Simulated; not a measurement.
**Zr_Y (+1) in a 36-atom cell of YOF (R-3m)**

Aim: the structure, spin and electronic states of Zr_Y in YOF (R-3m) with charge +1. The model is a cell of 36 host atoms with 1 Y taken out and 1 Zr put in.

Calculated with an electronic-structure code; plane-wave PAW DFT, PBEsol and LDA; relaxation and single points of a defect supercell at fixed charge in a uniform background.

Most raw output is cut from this account.

## 1. The structure

The cell holds 36 atoms: 11 Y, 12 O, 12 F and 1 Zr. Its edges and angles: a = 7.548 Å, b = 11.323 Å, c = 6.641 Å, α = 73.5°, β = 73.5°, γ = 60.0°. It derives from YOF (space group R-3m). Nearest the centre at fractional (0.629, 0.420, 0.224): Zr25 at 0.00 Å, O28 at 2.25 Å, O10 at 2.25 Å, O22 at 2.25 Å, O27 at 2.25 Å, F11 at 2.42 Å, F23 at 2.42 Å, F5 at 2.42 Å. The cell carries charge +1.

As a file:

```xyz
36
Lattice="-3.7742 6.5371 0.0000 -11.3226 0.0000 0.0000 -1.8871 1.0895 6.2730" Properties=species:S:1:pos:R:3 pbc="T T T"
Y    -1.8871    1.0895    1.4039
Y    -5.6613    3.2685    4.8691
O    -3.7742    2.1790    5.4236
O    -3.7742    2.1790    0.8494
F    -5.6613    3.2685    2.4492
F    -1.8871    1.0895    3.8238
Y    -5.6613    1.0895    1.4039
Y    -9.4355    3.2685    4.8691
O    -7.5484    2.1790    5.4236
O    -7.5484    2.1790    0.8494
F    -9.4355    3.2685    2.4492
F    -5.6613    1.0895    3.8238
Y    -9.4355    1.0895    1.4039
Y   -13.2096    3.2685    4.8691
O   -11.3226    2.1790    5.4236
O   -11.3226    2.1790    0.8494
F   -13.2096    3.2685    2.4492
F    -9.4355    1.0895    3.8238
Y    -3.7742    4.3581    1.4039
Y    -7.5484    6.5371    4.8691
O    -5.6613    5.4476    5.4236
O    -5.6613    5.4476    0.8494
F    -7.5484    6.5371    2.4492
F    -3.7742    4.3581    3.8238
Zr   -7.5484    4.3581    1.4039
Y   -11.3226    6.5371    4.8691
O    -9.4355    5.4476    5.4236
O    -9.4355    5.4476    0.8494
F   -11.3226    6.5371    2.4492
F    -7.5484    4.3581    3.8238
Y   -11.3226    4.3581    1.4039
Y   -15.0967    6.5371    4.8691
O   -13.2096    5.4476    5.4236
O   -13.2096    5.4476    0.8494
F   -15.0967    6.5371    2.4492
F   -11.3226    4.3581    3.8238
```

Known beforehand: the electronic dielectric constant, (3.57, 3.57, 3.31), and the static one, (13.25, 13.25, 12.58), computed on the host (DFPT, PBEsol).

The cell's shortest repeat is 6.6 Å.

## 2. Geometry, PBEsol

Each atom starts 0.05 Å or so off its site in a random direction. Forces are taken at one point at (¼, ¼, ¼). The cell holds 1 electron fewer than the neutral one, with a uniform background that keeps it neutral on the whole.

qp1.relax/input.yaml reads:

```yaml
crystal:
  lattice:
    - [-3.7741852, 6.53708052, 0.0]
    - [-11.32255559, 0.0, 0.0]
    - [-1.8870926, 1.08951342, 6.27299346]
  atoms:
    - { symbol: "Y", position: [0.12936744, 0.08624496, 0.22379538] }
    - { symbol: "Y", position: [0.37063256, 0.24708838, 0.77620462] }
    - { symbol: O, position: [0.1892345, 0.12615633, 0.86459301] }
    - { symbol: O, position: [0.3107655, 0.207177, 0.13540699] }
    - { symbol: F, position: [0.43492758, 0.28995172, 0.3904345] }
    - { symbol: F, position: [0.06507242, 0.04338161, 0.6095655] }
    - { symbol: "Y", position: [0.12936744, 0.41957829, 0.22379538] }
    - { symbol: "Y", position: [0.37063256, 0.58042171, 0.77620462] }
    - { symbol: O, position: [0.1892345, 0.45948967, 0.86459301] }
    - { symbol: O, position: [0.3107655, 0.54051033, 0.13540699] }
    - { symbol: F, position: [0.43492758, 0.62328506, 0.3904345] }
    - { symbol: F, position: [0.06507242, 0.37671494, 0.6095655] }
    - { symbol: "Y", position: [0.12936744, 0.75291162, 0.22379538] }
    - { symbol: "Y", position: [0.37063256, 0.91375504, 0.77620462] }
    - { symbol: O, position: [0.1892345, 0.792823, 0.86459301] }
    - { symbol: O, position: [0.3107655, 0.87384367, 0.13540699] }
    - { symbol: F, position: [0.43492758, 0.95661839, 0.3904345] }
    - { symbol: F, position: [0.06507242, 0.71004828, 0.6095655] }
    - { symbol: "Y", position: [0.62936744, 0.08624496, 0.22379538] }
    - { symbol: "Y", position: [0.87063256, 0.24708838, 0.77620462] }
    - { symbol: O, position: [0.6892345, 0.12615633, 0.86459301] }
    - { symbol: O, position: [0.8107655, 0.207177, 0.13540699] }
    - { symbol: F, position: [0.93492758, 0.28995172, 0.3904345] }
    - { symbol: F, position: [0.56507242, 0.04338161, 0.6095655] }
    - { symbol: Zr, position: [0.62936744, 0.41957829, 0.22379538] }
    - { symbol: "Y", position: [0.87063256, 0.58042171, 0.77620462] }
    - { symbol: O, position: [0.6892345, 0.45948967, 0.86459301] }
    - { symbol: O, position: [0.8107655, 0.54051033, 0.13540699] }
    - { symbol: F, position: [0.93492758, 0.62328506, 0.3904345] }
    - { symbol: F, position: [0.56507242, 0.37671494, 0.6095655] }
    - { symbol: "Y", position: [0.62936744, 0.75291162, 0.22379538] }
    - { symbol: "Y", position: [0.87063256, 0.91375504, 0.77620462] }
    - { symbol: O, position: [0.6892345, 0.792823, 0.86459301] }
    - { symbol: O, position: [0.8107655, 0.87384367, 0.13540699] }
    - { symbol: F, position: [0.93492758, 0.95661839, 0.3904345] }
    - { symbol: F, position: [0.56507242, 0.71004828, 0.6095655] }
  host:
    repeats: [2, 3, 1]
    atoms:
      - { symbol: "Y", position: [0.25873487, 0.25873487, 0.22379538] }
      - { symbol: "Y", position: [0.74126513, 0.74126513, 0.77620462] }
      - { symbol: O, position: [0.378469, 0.378469, 0.86459301] }
      - { symbol: O, position: [0.621531, 0.621531, 0.13540699] }
      - { symbol: F, position: [0.86985517, 0.86985517, 0.3904345] }
      - { symbol: F, position: [0.13014483, 0.13014483, 0.6095655] }
total_charge: 1
basis:
  ecutwfc: 420
  xc_grid: 2
hamiltonian:
  xc: pbesol
kpoints:
  mp_grid: { grid: [1, 1, 1], shift: [0.25, 0.25, 0.25] }
scf:
  occupations: { method: fixed }
  max_iter: 100
output:
  forces: true
  charged_corrections:
    epsilon: [3.57, 3.57, 3.31]
    static_epsilon: [13.25, 13.25, 12.58]
    defect_position: [0.629214, 0.419476, 0.224714]
relax:
  f_tol: 0.02
  max_steps: 80
  random_displacement: { amplitude: 0.05, seed: 9599 }
checkpoint:
  write: "../qp1.relax.run"
  compress: false
  write_wavefunctions: true
  write_every: 100000
```

Started as:

```bash
dft run input.yaml --threads 2 --pin off --max-ram 3768MiB --backend cpu --events-out ev --progress --plain --runs-dir out
```

Elapsed: 50 s, on 2 threads of Arm Neoverse V2, shared host; peak memory 0.83 GiB; 97 s of CPU time.

Relaxation path:

| step | energy less that of the first step (eV) | largest force component (eV/Å) |
| --- | --- | --- |
| 1 | 0.0000 | 2.1801 |
| 2 | -0.9261 | 0.9311 |
| 3 | -1.1919 | 0.3376 |
| 4 | -1.2100 | 0.0896 |
| 5 | -1.2144 | 0.0646 |
| 6 | -1.2160 | 0.0443 |
| 7 | -1.2173 | 0.0226 |
| 8 | -1.2174 | 0.0046 |

The atoms that moved most (Å, from the sites as typed, ahead of the random displacement, the mean shift of all atoms taken out):

| atom | dx | dy | dz | length |
| --- | --- | --- | --- | --- |
| O22 | -0.143 | -0.079 | 0.038 | 0.168 |
| O28 | 0.143 | -0.070 | 0.021 | 0.161 |
| O10 | 0.001 | 0.155 | 0.026 | 0.157 |
| Zr25 | 0.001 | -0.006 | -0.132 | 0.132 |
| F29 | 0.044 | 0.023 | -0.080 | 0.094 |
| F30 | -0.005 | -0.001 | -0.075 | 0.075 |
| F35 | -0.038 | -0.024 | -0.034 | 0.056 |
| O9 | -0.036 | -0.011 | 0.040 | 0.055 |

The relaxed structure:

```xyz
36
Lattice="-3.7742 6.5371 0.0000 -11.3226 0.0000 0.0000 -1.8871 1.0895 6.2730" Properties=species:S:1:pos:R:3 pbc="T T T"
Y    -1.8978    1.0984    1.4171
Y    -5.6664    3.2763    4.8731
O    -3.7692    2.1554    5.4456
O    -3.7740    2.1857    0.8539
F    -5.6796    3.2685    2.4446
F    -1.8779    1.0996    3.8362
Y    -5.6330    1.1201    1.4259
Y    -9.4292    3.2638    4.8223
O    -7.5837    2.1739    5.4612
O    -7.5465    2.3398    0.8734
F    -9.4153    3.2869    2.4347
F    -5.6745    1.0887    3.8422
Y    -9.4496    1.0986    1.4033
Y   -13.2071    3.2748    4.8801
O   -11.2860    2.1956    5.4323
O   -11.3276    2.1840    0.8548
F   -13.2115    3.2738    2.4514
F    -9.4235    1.0789    3.7930
Y    -3.7747    4.3542    1.4250
Y    -7.5337    6.5457    4.8320
O    -5.6913    5.4624    5.4500
O    -5.8034    5.3744    0.8855
F    -7.5615    6.5350    2.4505
F    -3.7790    4.3607    3.8585
Zr   -7.5472    4.3575    1.2699
Y   -11.3324    6.5498    4.8450
O    -9.4252    5.4447    5.4609
O    -9.2918    5.3835    0.8677
F   -11.2777    6.5661    2.3670
F    -7.5526    4.3626    3.7470
Y   -11.3248    4.3510    1.4111
Y   -15.1012    6.5392    4.8858
O   -13.1840    5.4738    5.4463
O   -13.2167    5.4505    0.8564
F   -15.1344    6.5189    2.4134
F   -11.3031    4.3985    3.8165
```

The largest force component ends at 0.0046 eV/Å, within the tolerance of 0.02 eV/Å. The energy fell by 1.22 eV, counted from the randomly displaced start.

Neighbours of Zr25 at the end:

| atom | distance (Å) |
| --- | --- |
| O22 | 2.055 |
| O10 | 2.056 |
| O28 | 2.063 |
| O27 | 2.082 |
| F11 | 2.448 |
| F5 | 2.460 |
| F23 | 2.477 |
| F30 | 2.477 |

## 3. Single point on the relaxed structure

This run also reports how far each state near the gap is spread.

qp1.point/input.yaml reads:

```yaml
crystal:
  checkpoint: "../qp1.relax.run"
  host: checkpoint
total_charge: 1
basis:
  ecutwfc: 420
  xc_grid: 2
hamiltonian:
  xc: pbesol
kpoints:
  mp_grid: { grid: [1, 1, 1], shift: [0.25, 0.25, 0.25] }
scf:
  occupations: { method: fixed }
  max_iter: 100
output:
  forces: true
  eigenvalues: true
  charged_corrections:
    epsilon: [3.57, 3.57, 3.31]
    static_epsilon: [13.25, 13.25, 12.58]
    defect_position: [0.629214, 0.419476, 0.224714]
  eigenstates: { localisation: true }
  populations: true
  band_densities: [{ bands: [v1, v1] }, { bands: [c1, c1] }]
  write_density: true
  write_potential: true
  volumetric_format: npy
checkpoint:
  read: "../qp1.relax.run"
  write: "../qp1.point.run"
  compress: false
  write_wavefunctions: false
  write_every: 100000
```

It took 7.1 s on 2 threads; peak memory 0.76 GiB.

States next to the filling edge at the first k-point, on the run's own zero (eigenstates.tsv). The participation number counts the atoms that a state is spread over, of 36; bands count from 0.

| spin | band | energy (eV) | occupation | participation | largest share on | share |
| --- | --- | --- | --- | --- | --- | --- |
| both | 138 | 7.933 | 2.00 | 13.8 | O9 | 0.12 |
| both | 139 | 7.972 | 2.00 | 12.7 | O21 | 0.16 |
| both | 140 | 8.003 | 2.00 | 12.9 | O21 | 0.14 |
| both | 141 | 8.025 | 2.00 | 9.1 | O3 | 0.21 |
| both | 142 | 8.087 | 2.00 | 9.1 | O34 | 0.22 |
| both | 143 | 8.224 | 2.00 | 10.7 | O34 | 0.16 |
| both | 144 | 13.163 | 0.00 | 5.0 | Zr25 | 0.43 |
| both | 145 | 13.266 | 0.00 | 2.8 | Zr25 | 0.58 |
| both | 146 | 13.636 | 0.00 | 17.7 | Zr25 | 0.18 |
| both | 147 | 13.857 | 0.00 | 25.6 | Y7 | 0.07 |
| both | 148 | 13.942 | 0.00 | 23.0 | Y2 | 0.08 |

Under PBEsol at one point at (¼, ¼, ¼), the highest filled state is spread over 11 of 36 atoms, and the lowest empty one, 4.94 eV above it, is spread over 5 of 36 atoms.

Löwdin populations of the atoms near the centre, and their excess over far atoms of the same element, which can also hold differences between inequivalent host sites (the log counts sites from 0):

| atom | distance from the centre (Å) | electrons | excess |
| --- | --- | --- | --- |
| Zr25 | 0.13 | 10.477 | - |
| O22 | 2.08 | 6.632 | -0.010 |
| O10 | 2.09 | 6.633 | -0.009 |
| O28 | 2.09 | 6.634 | -0.008 |
| O27 | 2.22 | 6.620 | -0.022 |
| F30 | 2.34 | 7.460 | 0.025 |
| F11 | 2.39 | 7.446 | 0.012 |
| F5 | 2.40 | 7.447 | 0.012 |

Smooth density of the highest filled band in the bc plane at fractional x = 0.629, through the centre, with atoms of Y and O and F and Zr within 0.45 Å of it.

Values in units of 1e-2 Å⁻³, 10 rows by 16 columns, each cell a mean:
```
0.2 2.2 6.2 2.3 0.2 0.0 0.2 1.6 0.7 0.0 0.1 0.6 3.9 3.5 0.3 0.0
0.1 1.4 9.2 5.7 0.5 0.0 0.1 1.8 1.4 0.1 0.0 0.6 6.5 7.7 0.8 0.0
0.0 0.1 0.5 1.0 0.2 0.0 0.0 0.1 0.1 0.0 0.0 0.1 0.6 0.8 0.2 0.0
0.0 0.0 0.0 0.1 0.0 0.0 0.0 0.0 0.0 0.0 0.0 0.1 0.0 0.0 0.0 0.0
0.1 0.0 0.0 0.0 0.0 0.0 0.1 0.0 0.0 0.0 0.1 0.1 0.0 0.0 0.0 0.0
0.0 0.0 0.0 0.0 0.0 0.0 0.0 0.0 0.0 0.0 0.0 0.0 0.0 0.0 0.0 0.0
0.2 0.1 0.1 0.0 0.0 0.0 0.0 0.0 0.0 0.0 0.1 0.1 0.1 0.0 0.0 0.0
0.2 0.3 0.6 0.1 0.3 0.1 0.1 0.2 0.1 0.2 0.2 0.6 0.2 0.1 0.4 0.5
0.3 0.0 0.2 0.1 0.4 0.2 0.0 0.1 0.1 0.3 0.2 0.2 0.1 0.1 0.6 0.8
0.1 0.3 0.2 0.1 0.1 0.1 0.0 0.0 0.0 0.0 0.1 0.1 0.1 0.1 0.1 0.2
```
Columns run along b (11.3 Å), rows up along c (6.6 Å). Atoms in or near the plane, at fractional coordinates: Y at (0.09, 0.23), O at (0.13, 0.87), F at (0.04, 0.62), Zr at (0.42, 0.20), O at (0.46, 0.87), F at (0.38, 0.60), Y at (0.75, 0.22), O at (0.79, 0.87), F at (0.71, 0.61).

Smooth density of the lowest empty band in the bc plane at fractional x = 0.629, through the centre, with atoms of Y and O and F and Zr within 0.45 Å of it.

Values in Å⁻³, 10 rows by 16 columns, each cell a mean:
```
0.00 0.00 0.00 0.00 0.00 0.00 0.00 0.01 0.01 0.00 0.00 0.00 0.00 0.00 0.00 0.00
0.00 0.00 0.01 0.00 0.00 0.00 0.00 0.03 0.02 0.00 0.00 0.00 0.00 0.01 0.00 0.00
0.00 0.00 0.00 0.00 0.00 0.00 0.00 0.00 0.01 0.00 0.00 0.00 0.00 0.00 0.00 0.00
0.00 0.00 0.00 0.00 0.00 0.00 0.00 0.00 0.00 0.00 0.00 0.00 0.00 0.00 0.00 0.00
0.00 0.00 0.00 0.00 0.00 0.00 0.00 0.00 0.00 0.00 0.00 0.00 0.00 0.00 0.00 0.00
0.00 0.00 0.00 0.00 0.01 0.02 0.01 0.01 0.00 0.00 0.00 0.00 0.00 0.00 0.00 0.00
0.00 0.00 0.00 0.00 0.01 0.11 0.08 0.10 0.02 0.00 0.00 0.00 0.00 0.00 0.00 0.00
0.01 0.00 0.01 0.00 0.01 0.10 0.17 0.17 0.03 0.00 0.00 0.00 0.00 0.00 0.00 0.00
0.01 0.00 0.00 0.00 0.00 0.06 0.18 0.20 0.12 0.01 0.00 0.00 0.00 0.00 0.00 0.00
0.00 0.00 0.00 0.00 0.00 0.02 0.05 0.04 0.06 0.02 0.00 0.00 0.00 0.00 0.00 0.00
```
Columns run along b (11.3 Å), rows up along c (6.6 Å). Atoms in or near the plane, at fractional coordinates: Y at (0.09, 0.23), O at (0.13, 0.87), F at (0.04, 0.62), Zr at (0.42, 0.20), O at (0.46, 0.87), F at (0.38, 0.60), Y at (0.75, 0.22), O at (0.79, 0.87), F at (0.71, 0.61).

Electrostatic potential energy in the bc plane at fractional x = 0.629, through the centre, with atoms of Y and O and F and Zr within 0.45 Å of it. With pseudopotentials it is smooth inside the atoms' cores, unlike the true potential.

Ten even steps from '_' (-47 eV) to '@' (14 eV), each cell a mean:
```
@@@@@@%%**%%@@@@@@@@@@@@@@@@****%%@@@@@@@@@@@@@@%%**##@@@@@@@@@@
@@@@@@**--==%%@@@@@@@@@@@@%%==--++@@@@@@@@@@@@@@##==--##@@@@@@@@
@@@@@@%%====##@@@@@@@@@@@@@@**--==%%@@@@@@@@@@@@%%++--**@@@@@@@@
@@@@@@@@%%##%%@@@@@@@@@@@@@@@@####@@@@@@@@@@@@@@@@%%##%%@@@@@@@@
@@@@@@@@@@@@@@@@@@@@@@@@@@@@@@@@@@@@@@@@@@@@@@@@@@@@@@@@@@@@@@@@
**##@@@@@@@@@@@@@@@@%%%%@@@@@@@@@@@@@@@@@@####@@@@@@@@@@@@@@@@%%
--==##@@@@@@@@@@@@@@**--++@@@@@@@@@@@@@@%%==--**@@@@@@@@@@@@@@##
====##@@@@@@@@@@@@@@**----%%@@@@@@@@@@@@@@++--++@@@@@@@@@@@@@@%%
@@%%@@@@@@@@@@@@@@@@@@##**@@@@@@@@@@@@@@@@@@##%%@@@@@@@@@@@@@@@@
@@@@@@@@@@@@@@@@@@@@@@@@@@@@@@@@@@@@@@@@@@@@@@@@@@@@@@@@@@@@@@@@
%%%%##%%@@@@@@@@@@@@@@%%%%%%@@@@@@@@@@@@@@%%%%##%%%%@@@@@@@@@@@@
**==--==##%%@@@@@@@@%%##**++##%%@@@@@@@@@@##++--==**%%@@@@@@@@%%
++..____--##@@@@@@@@%%++..__::**%%@@@@@@%%**::____::**%%@@@@@@%%
++..____..++%%@@@@@@##--______::##@@@@@@@@**::______--%%@@@@@@%%
##::______==%%@@@@@@%%++________++%%@@@@@@%%==______--##@@@@@@@@
%%**--::--**%%@@@@@@@@##--____::**%%@@@@@@@@##==::::==##@@@@@@@@
@@%%######%%@@@@@@@@@@@@##**++**##@@@@@@@@@@@@%%##**##%%@@@@@@@@
@@@@@@@@@@@@@@@@@@@@@@@@@@%%%%%%@@@@@@@@@@@@@@@@@@@@@@@@@@@@@@@@
```
Columns run along b (11.3 Å; values clipped at the 3rd and 97th percentile), rows up along c (6.6 Å). Atoms in or near the plane, at fractional coordinates: Y at (0.09, 0.23), O at (0.13, 0.87), F at (0.04, 0.62), Zr at (0.42, 0.20), O at (0.46, 0.87), F at (0.38, 0.60), Y at (0.75, 0.22), O at (0.79, 0.87), F at (0.71, 0.61).

## 4. Single point, LDA

LDA on the same structure is run to see how far the result rests on the functional, though not on the errors that semilocal functionals share.

qp1.lda/input.yaml reads:

```yaml
crystal:
  checkpoint: "../qp1.relax.run"
  host: checkpoint
total_charge: 1
basis:
  ecutwfc: 420
  xc_grid: 2
hamiltonian:
  xc: lda
kpoints:
  mp_grid: { grid: [1, 1, 1], shift: [0.25, 0.25, 0.25] }
scf:
  occupations: { method: fermi_dirac, width: 0.01 }
  max_iter: 100
output:
  forces: true
  eigenvalues: true
  charged_corrections:
    epsilon: [3.57, 3.57, 3.31]
    static_epsilon: [13.25, 13.25, 12.58]
    defect_position: [0.629214, 0.419476, 0.224714]
checkpoint:
  write: "../qp1.lda.run"
  compress: false
  write_wavefunctions: false
  write_every: 100000
```

Run time: 9.7 s. Hardware: 2 threads; peak memory 0.76 GiB.

Under LDA at one point at (¼, ¼, ¼) the largest force component on this structure is 0.07 eV/Å. Filled and empty levels lie 4.89 eV apart, against 4.94 eV under PBEsol at the same k-points.

(Continued in part 2 of 2.)

[Logs are printed without paths, hosts, clocks, repeated set-up lines and the standing remarks that a program may print on its own settings, such as how far it seeks lower states.]

[Hosts, paths, dates, database ids (printed as entryN), source tags and the programs' standing remarks are cut or masked in the printed files.]

[A defect's name tells the site on which it was built; relaxed atoms can leave that site.]

[For some hosts the program warned that the k-mesh of the response run may be too coarse for force constants and the static dielectric constant; such warnings are not shown here.]
